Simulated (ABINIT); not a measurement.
# Beyond one shot: InP (F-43m), part 3 of 3

Wanted: G0W0 and self-consistent gaps of InP (F-43m), with the cost of the cycles.

ABINIT 10.8.3; LDA and many-body steps on it, plane waves. Known limits of the many-body steps: not at the basis limit; mesh may overstate the screening; screening runs away on this mesh; no spin-orbit coupling; coarse k mesh.

So far. Step 8 (evGW0, cycle 4): Against the cycle before, the gap moves by −0.003 eV. Step 11 (evGW, cycle 1): Against G0W0 in ABINIT (4×4×4 mesh, 256 bands, screening to 244.9 eV, Godby-Needs plasmon pole), the gap moves by +0.187 eV.

### Step 13. Screening, 4×4×4 mesh, 256 bands, screening to 244.9 eV

This step: RPA screening on LDA from quasiparticle energies, plane waves, norm-conserving pseudopotentials.

run.abi reads:

```
acell 3*1.0 Angstrom
rprim 
  -0.000000000000 2.934350000000 2.934350000000
  2.934350000000 -0.000000000000 2.934350000000
  2.934350000000 2.934350000000 -0.000000000000
ntypat 2
znucl 49 15
natom 2
typat 1 2
xred 
  0.000000000000 0.000000000000 0.000000000000
  0.250000000000 0.250000000000 0.250000000000
pp_dirpath "pseudos"
pseudos "In.upf, P.upf"
ecut 33
ngkpt 4 4 4
nshiftk 1
shiftk 0 0 0
kptopt 1
chksymbreak 0
istwfk *1
occopt 1
irdwfk 1
optdriver 3
nband 256
ecuteps 9
inclvkb 2
awtr 1
symchi 1
irdqps 1
gwcalctyp 10
nqptdm 7
qptdm 
  0.2500000000 0.0000000000 0.0000000000
  0.5000000000 0.0000000000 0.0000000000
  0.2500000000 0.2500000000 0.0000000000
  0.5000000000 0.2500000000 0.0000000000
  -0.2500000000 0.2500000000 0.0000000000
  0.5000000000 0.5000000000 0.0000000000
  -0.2500000000 0.5000000000 0.2500000000
indata_prefix "in"
outdata_prefix "out"
tmpdata_prefix "tmp"
```

mrgscr.stdin reads:

```
2
merged
q0_SCR
out_SCR
1
```

The run is started by

```
OMP_NUM_THREADS=1 mpirun -n 4 abinit run.abi > log; mrgscr < mrgscr.stdin
```

The log of the run:

```text
.Version 10.8.3 of ABINIT. v10.8.2 released Aug 2026.

 Symmetries : space group F-4 3 m (#216); Bravais cF (face-center cubic)
[... echo of the input left out ...]
== DATASET  1 ==================================================================
-   mpi_nproc: 4, omp_nthreads: 1 (-1 if OMP is not activated)

--- !DatasetInfo
iteration_state: {dtset: 1, }
dimensions: {natom: 2, nkpt: 8, mband: 256, nsppol: 1, nspinor: 1, nspden: 1, mpw: 3119, }
cutoff_energies: {ecut:  33.0, pawecutdg:  -1.0, }
[...]
q-point number  1        q = ( 0.250000, 0.000000, 0.000000) [r.l.u.]
--------------------------------------------------------------------------------
[... chi0 elements left out ...]
  Average fulfillment of the sum rule on Im[epsilon] for q-point    2 :     95.90  [%]

--------------------------------------------------------------------------------
  q-point number  2        q = ( 0.500000, 0.000000, 0.000000) [r.l.u.]
--------------------------------------------------------------------------------
[... chi0 elements left out ...]
  Average fulfillment of the sum rule on Im[epsilon] for q-point    3 :     91.27  [%]

 [... 5 further q-points ...]
```

Elapsed: 2.2 min, on 4 MPI ranks of Arm Neoverse V1, shared host; peak memory 1.7 GiB.

This step gave:

```yaml
plasma_frequency: 26.64 eV
plane_waves_in_the_screening_matrix: 459
```

This screening reads the quasiparticle levels of the cycle before.

### Step 14. evGW, cycle 2

This step: evGW on LDA, plane waves, norm-conserving pseudopotentials.

Changes to run.abi since step 13:

```diff
@@ -23,12 +23,10 @@
 irdwfk 1
-optdriver 3
+optdriver 4
 nband 256
-ecuteps 9
-inclvkb 2
-awtr 1
-symchi 1
-irdqps 1
 gwcalctyp 10
-nqptdm 7
-qptdm 
+ecutsigx 33
+symsigma 1
+nkptgw 8
+kptgw 
+  0.0000000000 0.0000000000 0.0000000000
   0.2500000000 0.0000000000 0.0000000000
@@ -40,2 +38,15 @@
   -0.2500000000 0.5000000000 0.2500000000
+bdgw 
+  11 23
+  11 23
+  11 23
+  11 23
+  11 23
+  11 23
+  11 23
+  11 23
+ecuteps 9
+irdscr 1
+ppmodel 1
+irdqps 1
 indata_prefix "in"
```

The run is started by

```
OMP_NUM_THREADS=1 mpirun -n 4 abinit run.abi > log
```

The log of the run:

```text
.Version 10.8.3 of ABINIT. v10.8.2 released Aug 2026.

 Symmetries : space group F-4 3 m (#216); Bravais cF (face-center cubic)
[... echo of the input left out ...]
== DATASET  1 ==================================================================
-   mpi_nproc: 4, omp_nthreads: 1 (-1 if OMP is not activated)

--- !DatasetInfo
iteration_state: {dtset: 1, }
dimensions: {natom: 2, nkpt: 8, mband: 256, nsppol: 1, nspinor: 1, nspden: 1, mpw: 3119, }
cutoff_energies: {ecut:  33.0, pawecutdg:  -1.0, }
[...]
.  kptgw no:  3; Maximum DeltaE = (  -0.002  -0.011) for band index:  8
[...]
.  kptgw no:  7; Maximum DeltaE = (   0.000   0.000) for band index: 12
.  kptgw no:  8; Maximum DeltaE = (   0.001   0.000) for band index: 12

== END DATASET(S) ==============================================================
================================================================================

 -outvars: echo values of variables after computation  --------
           etotal      0.0000000000E+00
            nband         256
             nkpt           8
          spgroup         216
 [... the other variables as echoed above ...]

 Calculation completed.
```

The job ended after 21 min (4 MPI ranks; peak memory 2.1 GiB).

Numbers from this step:

| Quantity | Value |
| --- | --- |
| quasiparticle gap on the mesh | 1.5 eV |
| gap of the density functional on the mesh | 0.4573 eV |
| k of the valence top | 0, 0, 0 |
| k of the conduction bottom | 0, 0, 0 |
| least direct quasiparticle gap on the computed points | 1.5 eV |

Against the cycle before, the gap moves by +0.002 eV.

### Step 15. The runs together

Times are wall times on 4 MPI ranks of Arm Neoverse V1, shared host, good to a factor of about two. A run's time includes the screening step that it read.

```csv
run,mesh,bands,screening cutoff (eV),DFT gap (eV),gap on the mesh (eV),direct (eV),ε∞ used,time
G0W0,4×4×4,256,244.9,0.457,1.311,1.311,125.32,4.3 min
"evGW0, cycle 1",4×4×4,256,244.9,0.457,1.556,1.556,125.32,23 min
"evGW0, cycle 2",4×4×4,256,244.9,0.457,1.392,1.392,125.32,23 min
"evGW0, cycle 3",4×4×4,256,244.9,0.457,1.417,1.417,125.32,24 min
"evGW0, cycle 4",4×4×4,256,244.9,0.457,1.414,1.414,125.32,23 min
"evGW, cycle 1",4×4×4,256,244.9,0.457,1.498,1.498,51.26,24 min
"evGW, cycle 2",4×4×4,256,244.9,0.457,1.500,1.500,48.02,24 min
```

### Step 16. Outcome

```
G0W0           : 1.311 eV
evGW0, cycle 1 : 1.556 eV
evGW0, cycle 2 : 1.392 eV
evGW0, cycle 3 : 1.417 eV
evGW0, cycle 4 : 1.414 eV
evGW, cycle 1  : 1.498 eV
evGW, cycle 2  : 1.500 eV
known limits   : not at the basis limit; mesh may overstate the screening; screening runs away on this mesh; no spin-orbit coupling; coarse k mesh
```

What this shows: Only the bands that the input lists are updated; the others, empty or deep, keep the functional's energies or take a rigid shift. The evGW loop starts from the last levels of evGW0, so its cycles and time come on top of those. evGW0 ends at 1.41 eV, +0.10 eV from G0W0, after 4 cycles that took 84 min beside the first screening; the last moved the gap by 0.003 eV. evGW ends at 1.50 eV, +0.19 eV from G0W0, after 2 cycles that took 47 min beside the first screening; the last moved the gap by 0.002 eV. The first cycle of evGW0 takes the full correction, without the factor Z, so it overshoots the one-shot value. Bands and cutoff are finite, so the gap is not at the basis limit. The miss can reach some tenths of an eV and take either sign; the mesh is an error of its own. The 4×4×4 mesh is coarse for this cell, which bears on the long-range parts of exchange and screening. For the LDA start: The RPA ε∞ on this mesh reaches over 25; with a narrow direct gap a coarse mesh can overstate it, and the correction is then too small. For the LDA start: On this mesh the RPA ε∞ passes 90, more than nearly any semiconductor shows; a coarse mesh does this where one point with a narrow direct gap carries much weight. The screening is then too strong, and the G0W0 gap should not be taken as the material's. In the updated screening the q = 0 part is built from Kohn-Sham bands under a rigid shift, the other q from the quasiparticle levels. The many-body steps are scalar-relativistic: spin-orbit coupling is not in them.

[Paths, hosts, dates, memory and timing lines, banners, echoed tables and standing remarks are left out of the program output.]

[Logs are printed without paths, hosts, clocks, repeated set-up lines and the standing remarks that a program may print on its own settings, such as how far it seeks lower states.]

[Runs of the session that timed out or met a known fault of the program may be left out.]

[Hosts, paths, dates, database ids (printed as entryN), source tags and the programs' standing remarks are cut or masked in the printed files.]

[G0W0 gaps are taken among the corrected bands and points alone; a level outside them can change the order at an edge.]

[Where the unnamed code stands beside ABINIT at settings called matched, ABINIT's density can come from a denser mesh and the files from another edition; pairs whose starting gaps differed by over 0.03 eV were left out, so agreement reads better than it is.]
